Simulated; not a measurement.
# Dy (P6_3/mmc): phonon-mediated transition temperature

Wanted: λ, ω_log and Tc of Dy (P6_3/mmc). The cell shown first is the database's, unrelaxed.

Method: DFT PBE, scalar-relativistic, plane waves, norm-conserving pseudopotentials, 4f of the trivalent lanthanide in the core.

## (1) Set-up

The structure is hexagonal, space group P6_3/mmc (No. 194). The conventional cell has a = 3.590 Å, b = 3.590 Å, c = 5.647 Å, α = 90.00°, β = 90.00°, γ = 120.00°. Dy has 12 Dy at 3.50 to 3.59 Å nearest.

As a file:

```cif
data_structure
_symmetry_space_group_name_H-M 'P6_3/mmc'
_symmetry_Int_Tables_number 194
_cell_length_a 3.5903
_cell_length_b 3.5903
_cell_length_c 5.6475
_cell_angle_alpha 90.000
_cell_angle_beta 90.000
_cell_angle_gamma 120.000
_cell_volume 63.04
loop_
_atom_site_label
_atom_site_type_symbol
_atom_site_symmetry_multiplicity
_atom_site_Wyckoff_symbol
_atom_site_fract_x
_atom_site_fract_y
_atom_site_fract_z
_atom_site_occupancy
Dy1 Dy 2 c 0.33333 0.66667 0.25000 1
```

## (2) Coupling and resistivity: the database cell, unrelaxed

The run that gives the couplings also evaluates McMillan's and Allen and Dynes's formulas and, where asked, the Eliashberg equations, over a range of μ*.

input.yaml

```yaml
crystal:
  lattice:
    - [3.5903, 0.0, 0.0]
    - [-1.79515, 3.1092910072, 0.0]
    - [0.0, 0.0, 5.6475]
  atoms:
    - { symbol: Dy, position: [0.3333333333, 0.6666666667, 0.25] }
    - { symbol: Dy, position: [0.6666666667, 0.3333333333, 0.75] }
kpoints:
  mp_grid: { grid: [9, 9, 4] }
hamiltonian:
  xc: pbe
  pseudopotentials:
    kind: nc
    paw: { Dy: "pseudopotentials/pbe/nc/lanthanide_3plus/Dy.nc.paw" }
scf:
  occupations: { method: methfessel_paxton, width: 0.2 }
output:
  eigenvalues: true
phonons:
  method: dfpt
  qmesh: [3, 3, 2]
  temperatures: { t_max: 1000, t_step: 50 }
  qpath:
    path:
      - [[0.0, 0.0, 0.0], [0.5, 0.0, 0.0], [0.33333333, 0.33333333, 0.0], [0.0, 0.0, 0.0], [0.0, 0.0, 0.5], [0.5, 0.0, 0.5], [0.33333333, 0.33333333, 0.5], [0.0, 0.0, 0.5]]
      - [[0.5, 0.0, 0.5], [0.5, 0.0, 0.0]]
      - [[0.33333333, 0.33333333, 0.5], [0.33333333, 0.33333333, 0.0]]
    npoints: 10
  electrical_resistivity:
    mesh: [12, 12, 8]
    temperatures: [20.0, 50.0, 80.0, 100.0, 150.0, 200.0, 273.0, 300.0, 400.0, 500.0, 600.0, 800.0]
  superconductivity: { mesh: [12, 12, 8], eliashberg_equations: false }
```

Launch:

```sh
> dft run input.yaml --threads 4 --pin off --max-ram 10240MiB --backend cpu --events-out ev --progress --plain --runs-dir out
```

Numbers of over 12 decimals in the logs are rounded to 6 here.

Output:

```text
Engine: dft, aarch64-unknown-linux-gnu
Pseudopotentials: kind: nc
Pseudopotential: Dy, nc, valence charge 11, recommended cutoff 625.861884 eV (normal), <dir>
Functional definition: PBE
  parameter kappa = 0.804
  parameter beta = 0.066725
  exchange = pbe_x(kappa = kappa, mu = beta*pi^2/3)
  correlation = pbe_c(beta = beta)
Crystal: 2 atoms, lattice volume = 63.045 Å³
Basis set: ecut = 625.861884 eV, 2273 PW (Γ), exchange–correlation on 60×60×96 points (8 copies of the dense FFT grid, shifted against one another)
Bands: 15, of which v1, the nominal top of the filled ones, is band 11 counted from 1 (10 counted from 0)
Symmetry: 24 space group operations
k-points: 36 of 324
Non-local potential: Dy, projectors of the file, l = 0: 2, l = 1: 2, l = 2: 2, l = 3: 1
Initial density: superposition of atomic densities (chi_scale 0.1, normalization cell)
Initial wavefunctions: pseudopotential atomic-orbital guess
Functional: x = pbe(κ = 0.804, μ = 0.219515), c = pbe(β = 0.066725)
SCF iter   1: F=—  HF=-2362.311127 eV  |F-HF|=—  |Δ(HF+E_count)|=         —  Δρ=1.21e-2  dr2=1.35e-1  ethr=3.10e-3  ⟨swp⟩=5.8  Hψ=2700  notcnv=0
preconditioner: auto → Kerker (q_TF=auto, 2.289 Å⁻¹)  [metal: Δε(μ)=0.021 eV  Ē_g=2.825 eV  σ=0.200 eV  W_gap=0.09  n_scr=10 (ndim 8)  ℏωp=11.5 eV  f_vac=0.000  D(μ)=4.01/eV (n_scr^D=36)]
SCF iter   2: F=—  HF=-2362.291067 eV  |F-HF|=—  |Δ(HF+E_count)|=   2.01e-2  S|Δr|=    0.00e0  Δρ=8.05e-3  dr2=6.02e-2  ethr=6.15e-4  ⟨swp⟩=2.1  Hψ=1213  notcnv=0
SCF iter   3: F=—  HF=-2362.280922 eV  |F-HF|=—  |Δ(HF+E_count)|=   1.01e-2  S|Δr|=    0.00e0  Δρ=1.36e-3  dr2=7.42e-4  ethr=2.74e-4  ⟨swp⟩=2.7  Hψ=1028  notcnv=0
SCF iter   4: F=—  HF=-2362.280511 eV  |F-HF|=—  |Δ(HF+E_count)|=   4.12e-4  S|Δr|=    0.00e0  Δρ=3.98e-4  dr2=1.11e-4  ethr=3.37e-6  ⟨swp⟩=3.2  Hψ=1207  notcnv=0
SCF iter   5: F=—  HF=-2362.280459 eV  |F-HF|=—  |Δ(HF+E_count)|=   5.23e-5  S|Δr|=    0.00e0  Δρ=6.33e-5  dr2=2.41e-6  ethr=5.06e-7  ⟨swp⟩=3.4  Hψ=1247  notcnv=0
SCF iter   6: F=—  HF=-2362.280458 eV  |F-HF|=—  |Δ(HF+E_count)|=   9.36e-7  S|Δr|=    0.00e0  Δρ=7.70e-6  dr2=3.50e-8  ethr=1.09e-8  ⟨swp⟩=2.9  Hψ=1130  notcnv=0
SCF iter   7: F=—  HF=-2362.280458 eV  |F-HF|=—  |Δ(HF+E_count)|=   1.34e-8  S|Δr|=    0.00e0  Δρ=1.03e-6  dr2=7.12e-10  ethr=1.59e-10  ⟨swp⟩=3.5  Hψ=1279  notcnv=0
SCF iter   8: F=—  HF=-2362.280458 eV  |F-HF|=—  |Δ(HF+E_count)|=  3.50e-11  S|Δr|=    0.00e0  Δρ=1.30e-7  dr2=1.13e-11  ethr=3.24e-12  ⟨swp⟩=3.1  Hψ=1024  notcnv=0
SCF iter   9: F=-2362.280458 eV  HF=-2362.280458 eV  |F-HF|=0.00e0  |Δ(HF+E_count)|=  9.09e-13  S|Δr|=    0.00e0  Δρ=3.20e-8  dr2=5.58e-13  ethr=1.00e-12  ⟨swp⟩=11.0  Hψ=3653  notcnv=0
SCF 1 converged in 9 iterations: F = -2362.280458 eV  dr2 = 5.58e-13
NSCF: frozen V_eff on 36 k-points
NSCF: frozen V_eff on 75 k-points
DFPT response loops at q = (0, 0, 0) (fractional): preconditioner auto → Kerker (q_TF=auto, 2.289 Å⁻¹) (partly filled bands, converged f_vac=0.000); β = 1.00, the filter's whole step (`scf.mixing.beta` (0.50) is not read by the response loops under this deck's `scf.mixing.preconditioner`; to damp them name `kerker` or `kerker_dos`, under which they read `scf.mixing.beta`, and type it under 1.00, their step now; both keys bind the ground state too); Broyden in place of MSR1
NSCF: frozen V_eff on 150 k-points
DFPT response loops at q = (0, 0, -0.5) (fractional): mixed as the last ones told, above
NSCF: frozen V_eff on 270 k-points
DFPT response loops at q = (0, 0.333333, 0) (fractional): mixed as the last ones told, above
NSCF: frozen V_eff on 270 k-points
DFPT response loops at q = (0, 0.333333, -0.5) (fractional): mixed as the last ones told, above
NSCF: frozen V_eff on 270 k-points
DFPT response loops at q = (0.333333, 0.333333, 0) (fractional): mixed as the last ones told, above
NSCF: frozen V_eff on 270 k-points
DFPT response loops at q = (0.333333, 0.333333, -0.5) (fractional): mixed as the last ones told, above
SCF iter   1: F=—  HF=-2362.311127 eV  |F-HF|=—  |Δ(HF+E_count)|=         —  Δρ=1.21e-2  dr2=1.35e-1  ethr=3.10e-3  ⟨swp⟩=5.8  Hψ=2700  notcnv=0
SCF iter   2: F=—  HF=-2362.291067 eV  |F-HF|=—  |Δ(HF+E_count)|=   2.01e-2  S|Δr|=    0.00e0  Δρ=8.05e-3  dr2=6.02e-2  ethr=6.15e-4  ⟨swp⟩=2.1  Hψ=1213  notcnv=0
SCF iter   3: F=—  HF=-2362.280922 eV  |F-HF|=—  |Δ(HF+E_count)|=   1.01e-2  S|Δr|=    0.00e0  Δρ=1.36e-3  dr2=7.42e-4  ethr=2.74e-4  ⟨swp⟩=2.7  Hψ=1028  notcnv=0
SCF iter   4: F=—  HF=-2362.280511 eV  |F-HF|=—  |Δ(HF+E_count)|=   4.12e-4  S|Δr|=    0.00e0  Δρ=3.98e-4  dr2=1.11e-4  ethr=3.37e-6  ⟨swp⟩=3.2  Hψ=1207  notcnv=0
SCF iter   5: F=—  HF=-2362.280459 eV  |F-HF|=—  |Δ(HF+E_count)|=   5.23e-5  S|Δr|=    0.00e0  Δρ=6.33e-5  dr2=2.41e-6  ethr=5.06e-7  ⟨swp⟩=3.4  Hψ=1247  notcnv=0
SCF iter   6: F=—  HF=-2362.280458 eV  |F-HF|=—  |Δ(HF+E_count)|=   9.36e-7  S|Δr|=    0.00e0  Δρ=7.70e-6  dr2=3.50e-8  ethr=1.09e-8  ⟨swp⟩=2.9  Hψ=1130  notcnv=0
SCF iter   7: F=—  HF=-2362.280458 eV  |F-HF|=—  |Δ(HF+E_count)|=   1.34e-8  S|Δr|=    0.00e0  Δρ=1.03e-6  dr2=7.12e-10  ethr=1.59e-10  ⟨swp⟩=3.5  Hψ=1279  notcnv=0
SCF iter   8: F=—  HF=-2362.280458 eV  |F-HF|=—  |Δ(HF+E_count)|=  3.50e-11  S|Δr|=    0.00e0  Δρ=1.30e-7  dr2=1.13e-11  ethr=3.24e-12  ⟨swp⟩=3.1  Hψ=1024  notcnv=0
SCF iter   9: F=-2362.280458 eV  HF=-2362.280458 eV  |F-HF|=9.09e-13  |Δ(HF+E_count)|=  9.09e-13  S|Δr|=    0.00e0  Δρ=3.21e-8  dr2=5.75e-13  ethr=1.00e-12  ⟨swp⟩=3.4  Hψ=1337  notcnv=0
SCF 2 converged in 9 iterations: F = -2362.280458 eV  dr2 = 5.75e-13
NSCF: frozen V_eff on 36 k-points
NSCF: frozen V_eff on 36 k-points
[...]
SCF converged after 9 iterations
Stability not checked: this state was not tested for a lower state beside it, because cold or Methfessel-Paxton smearing, or corrected tetrahedra, fill the levels in a way that the test cannot read (fill_not_monotonic; see scf.lower_state_search)
Free energy (F): -2362.280458 eV
Harris-Foulkes:  -2362.280458 eV  (|F-HF|=0.00e0)
Internal energy: -2362.273683 eV  (E = F + TS)
E sigma→0 (E₀):  -2362.278764 eV
Entropy (-TS):   -0.006775 eV (-3.387 meV/atom)
Fermi energy:    10.320924 eV
--- Per-component energies (eV) ---
  E_band       = -250.604454
  E_kinetic    = 574.657322
  E_local      = -1122.238415  (includes V_loc(G=0)·N_el)
  E_nonlocal   = 47.647674
  E_hartree    = 324.878279
  E_xc         = -594.529125
  E_vxc        = -400.427605  (∫ρ·V_xc dr)
  E_ewald      = -1592.689418
  E_smearing   = -0.006775  (= −TS)
  E_closure    = -0.000000  (closes the sum)
  Σ components = -2362.280458   (vs F -2362.280458, Δ=0.00e0)
--- Band table (eV; the first three rows and the last of 36) ---
[...]
q = [0.3333, 0.3333, 0.0000] (star 2, 2 solved perturbations in 192 linear systems a pass and spin channel, the states on 135 of 324 k-point pairs; hermiticity 1.14e-9, symmetrization 1.14e-9): 75.80 75.80 77.67 77.67 93.91 103.27
  q = [0.3333, 0.3333, -0.5000] (star 2, 2 solved perturbations in 192 linear systems a pass and spin channel, the states on 135 of 324 k-point pairs; hermiticity 3.86e-9, symmetrization 2.11e-12): 43.10 43.10 93.79 93.79 96.62 96.62
  sum rule: each row above includes the acoustic sum rule's correction from the zone centre's row sums; it moved no ω² by more than (0.26 cm⁻¹)²
  mesh force constants: q→R imaginary residual 0.00e0; ASR residual 4.048e-5 → 0.000e0 eV/Å²; symmetrization residual 2.665e-15 eV/Å²
  interpolated dispersion: 93 rows × 6 modes
  density of states and harmonic sums: on the 21×21×12 q-mesh, interpolated from the force constants of a 3×3×2 supercell (no non-analytic term)
  largest difference from the sums on the solved wave vectors: F 4.69e-2 eV, S 6.13e-5 and C_V 1.43e-5 eV/K
  zero-point energy: 0.028119 eV/cell   skipped modes (ω ≤ 0): 3   left out of the sums: 9.45e-5 of the cell's modes: C_V's classical limit lies that fraction below 3 k_B per atom; for a crystal, a wire or a layer, F and S can be off by more, and a phonons.interpolated_qmesh denser along its periods is the remedy for the sampling
--- Electrical resistivity: potentials and phonons of a 3×3×2 supercell ---
  scattering by harmonic phonons alone, with no dipole-dipole term; scattering by other electrons, impurities, surfaces and spin disorder is left out, and so is spin–orbit coupling
  the resistivity is that of a variational response, whose dependence on the energy is improved iteratively
  at the Fermi level of each mesh (of a tensor a third of its trace):
           mesh   spin    states/(eV spin)  plasma energy (eV)         λ      λ_tr    ħω_log (meV)
        12×12×8                     1.8526              4.2026    0.7992    0.8724           7.845
          6×6×4                     1.8183              4.1040    0.7708    0.8834           8.131
  resistivity on the deck's mesh, µΩ·cm:
     T (K)       trace/3  mesh converged            xx            yy            zz    lowest order   relaxation time
     20.00     6.5088e-1              no     7.5084e-1     7.5084e-1     4.5098e-1       9.6702e-1         6.5486e-1
     50.00      7.1150e0              no      8.1445e0      8.1445e0      5.0560e0        7.6546e0          6.8671e0
     80.00      1.4198e1              no      1.6264e1      1.6264e1      1.0068e1        1.4725e1          1.3663e1
    100.00      1.8660e1              no      2.1387e1      2.1387e1      1.3208e1        1.9258e1          1.7953e1
    150.00      2.9380e1              no      3.3717e1      3.3717e1      2.0704e1        3.0267e1          2.8273e1
    200.00      3.9838e1              no      4.5782e1      4.5782e1      2.7950e1        4.1089e1          3.8353e1
    273.00      5.4934e1              no      6.3265e1      6.3265e1      3.8271e1        5.6801e1          5.2925e1
    300.00      6.0495e1              no      6.9727e1      6.9727e1      4.2030e1        6.2612e1          5.8297e1
    400.00      8.1072e1              no      9.3732e1      9.3732e1      5.5753e1        8.4225e1          7.8198e1
    500.00      1.0172e2              no      1.1794e2      1.1794e2      6.9282e1        1.0608e2          9.8179e1
    600.00      1.2246e2              no      1.4232e2      1.4232e2      8.2743e1        1.2826e2          1.1826e2
    800.00      1.6417e2              no      1.9132e2      1.9132e2      1.0987e2        1.7362e2          1.5852e2
  mean free path at 20 K (of a tensor a third of its trace): 217 nm by what each carries, 164 by the Fermi surface alone
  mean free path at 50 K (of a tensor a third of its trace): 17.2 nm by what each carries, 14.9 by the Fermi surface alone
  mean free path at 80 K (of a tensor a third of its trace): 8.36 nm by what each carries, 7.49 by the Fermi surface alone
  mean free path at 100 K (of a tensor a third of its trace): 6.33 nm by what each carries, 5.70 by the Fermi surface alone
  mean free path at 150 K (of a tensor a third of its trace): 4.01 nm by what each carries, 3.62 by the Fermi surface alone
  mean free path at 200 K (of a tensor a third of its trace): 2.96 nm by what each carries, 2.67 by the Fermi surface alone
  mean free path at 273 K (of a tensor a third of its trace): 2.14 nm by what each carries, 1.94 by the Fermi surface alone
  mean free path at 300 K (of a tensor a third of its trace): 1.95 nm by what each carries, 1.76 by the Fermi surface alone
  mean free path at 400 K (of a tensor a third of its trace): 1.46 nm by what each carries, 1.32 by the Fermi surface alone
  mean free path at 500 K (of a tensor a third of its trace): 1.17 nm by what each carries, 1.05 by the Fermi surface alone
  mean free path at 600 K (of a tensor a third of its trace): 0.983 nm by what each carries, 0.873 by the Fermi surface alone
  mean free path at 800 K (of a tensor a third of its trace): 0.757 nm by what each carries, 0.652 by the Fermi surface alone
  the resistivity times a path that all electrons share, by the Fermi surface of the deck's mesh alone (a third of the trace): 1.075e-15 Ω·m²
  not converged in the mesh (λ; λ_tr; the resistivity at 20 K by 22.07 %; the resistivity at 50 K by 31.34 %; the resistivity at 80 K by 33.34 %; the resistivity at 100 K by 33.78 %; the resistivity at 150 K by 34.40 %; the resistivity at 200 K by 34.95 %; the resistivity at 273 K by 35.45 %; the resistivity at 300 K by 35.48 %; the resistivity at 400 K by 35.29 %; the resistivity at 500 K by 34.33 %; the resistivity [...]
  vibrations of 18 cells: unjudged by the run; compare a larger repeat
  the changes of the potential over all sites missed a rigid shift's by 0.00 % (the site terms' by 0.00 %)
  at the force constants' own smearing the fine mesh and the k-points of their solves give squared frequencies that differ by 9.6 % of the larger at the most, at (0, 0, 0)
--- Superconductivity: potentials and phonons of a 3×3×2 supercell ---
  pairing by harmonic phonons, in the closed forms alone; spin fluctuations are left out, and so is spin–orbit coupling
           mesh         λ    ħω_log (meV)  μ* declared at (meV)
        12×12×8    0.7992           7.845                8.572
          6×6×4    0.7708           8.131                8.799
  λ by the species' shares of the modes' patterns: Dy 0.7992
  transition temperature on the deck's mesh (K), isotropic and anisotropic, restricted to the Fermi surface (FSR) and over the full bandwidth (FBW), and the last with the density of states resolved in a narrower window:
        μ*   McMillan   Allen–Dynes      iso. FSR      iso. FBW    aniso. FSR    aniso. FBW  narrow window
      0.08      4.833         5.057             -             -             -             -              -
      0.10      4.258         4.437             -             -             -             -              -
      0.12      3.705         3.849             -             -             -             -              -
      0.13      3.439         3.566             -             -             -             -              -
      0.14      3.179         3.293             -             -             -             -              -
      0.16      2.684         2.772             -             -             -             -              -
      0.20      1.799         1.851             -             -             -             -              -
  not judged without the Eliashberg equations: between neighbouring meshes, the two finest first, λ moves by 3.56 %
  vibrations of 18 cells: unjudged by the run; compare a larger repeat
  the changes of the potential over all sites missed a rigid shift's by 0.00 % (the site terms' by 0.00 %)
  at the force constants' own smearing the fine mesh and the k-points of their solves give squared frequencies that differ by 9.6 % of the larger at the most, at (0, 0, 0)
```

Elapsed: 4.6 min, on 4 threads of Arm Neoverse V1, shared host; peak memory 2.2 GiB.

Reading the cycles: dr2 is the Hartree energy of the density residual (eV), the measure of convergence; HF is the Harris–Foulkes estimate of the energy, which meets the free energy F at convergence.

This run has no spin polarisation, although Dy can carry a moment.

Numbers from this step:

```
volume per atom                                                                : 31.52 Å³
metallic on mesh                                                               : yes
gap on the k-mesh                                                              : 0 eV
zero point energy                                                              : 0.02812 eV/cell
share of imaginary modes in the plain interpolation between solved wavevectors : 0
highest frequency, solved or plainly interpolated                              : 107.3 cm⁻¹
Debye temperature (second moment)                                              : 145 K
resistivity at 300 K                                                           : 60.49 μΩ cm, mean of the axes
coupling constant λ                                                            : 0.7992
density of states at the Fermi level                                           : 1.853 states/eV a spin and cell
log mean phonon energy ħω_log                                                  : 7.845 meV
transport coupling constant λ_tr                                               : 0.8633, 0.8633, 0.8905 (xx, yy, zz)
Drude plasma energy                                                            : 3.811, 3.811, 4.892 eV (xx, yy, zz)
resistivity times mean free path                                               : 12.64, 12.64, 6.984 × 10⁻¹⁶ Ω m² (xx, yy, zz)
second-moment phonon energy ħω₂                                                : 8.572 meV
coupling λ by branch                                                           : 0.213, 0.185, 0.134, 0.113, 0.0842, 0.0707 (branches by rank of frequency)
```

Transition temperatures:

```tsv
μ*	McMillan Tc (K)	Allen–Dynes Tc (K)
0.08	4.83	5.06
0.1	4.26	4.44
0.12	3.71	3.85
0.13	3.44	3.57
0.14	3.18	3.29
0.16	2.68	2.77
0.2	1.8	1.85
```

[end of part 1 of 2]

[Logs are printed without paths, hosts, clocks, repeated set-up lines and the standing remarks that a program may print on its own settings, such as how far it seeks lower states.]

[Hosts, paths, dates, database ids (printed as entryN), source tags and the programs' standing remarks are cut or masked in the printed files.]
